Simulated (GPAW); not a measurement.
An input for GPAW 26.7.0 (RbCl (Fm-3m)):

```python
import json
import numpy as np
from gpaw.mpi import world
from gpaw.response.g0w0 import G0W0

gw = G0W0('full.gpw',
    filename='gw',
    kpts=[0],
    bands=(6, 10),
    ecut=200.0,
    integrate_gamma='WS',
    ppa=True,
    ecut_extrapolation=True)
gw.calculate()
res = {mode: {k: v for k, v in r.items() if k != 'sigma_eskwn'}
       for mode, r in gw.all_results.items()}

if world.rank == 0:
    with open('result.json', 'w') as f:
        json.dump(res, f, default=lambda x: x.tolist())
```

The database entry behind the starting cell differs from later determinations by our own check (about 0.5 % short), so it need not match the best structure at ambient conditions.

```sh
mpirun -n 4 gpaw python run.py
```

The stored states that it reads are on a 4×4×4 mesh. Symmetry: Fm-3m, No. 225, cubic system. Conventional cell: a = 6.548 Å, b = 6.548 Å, c = 6.548 Å, α = 90.00°, β = 90.00°, γ = 90.00°. Rb has 6 Cl at 3.27 Å nearest. Nearest to Cl lie 6 Rb at 3.27 Å. Farther neighbours and most contacts between anions are not listed.

**Question.** How long will it take on 4 MPI ranks of Arm Neoverse V2, shared host, and how much memory?

It took 6.6 min; on shared hardware allow 3.3 min to 13 min. Peak host memory was 1.8 GiB.

The screening grows as filled bands × empty bands × pairs of k points, times the square of the screening basis for the matrix.

[Paths, hosts, dates, memory and timing lines, banners, echoed tables and standing remarks are left out of the program output.]

[Logs are printed without paths, hosts, clocks, repeated set-up lines and the standing remarks that a program may print on its own settings, such as how far it seeks lower states.]

[Runs of the session that timed out or met a known fault of the program may be left out.]

[Hosts, paths, dates, database ids (printed as entryN), source tags and the programs' standing remarks are cut or masked in the printed files.]
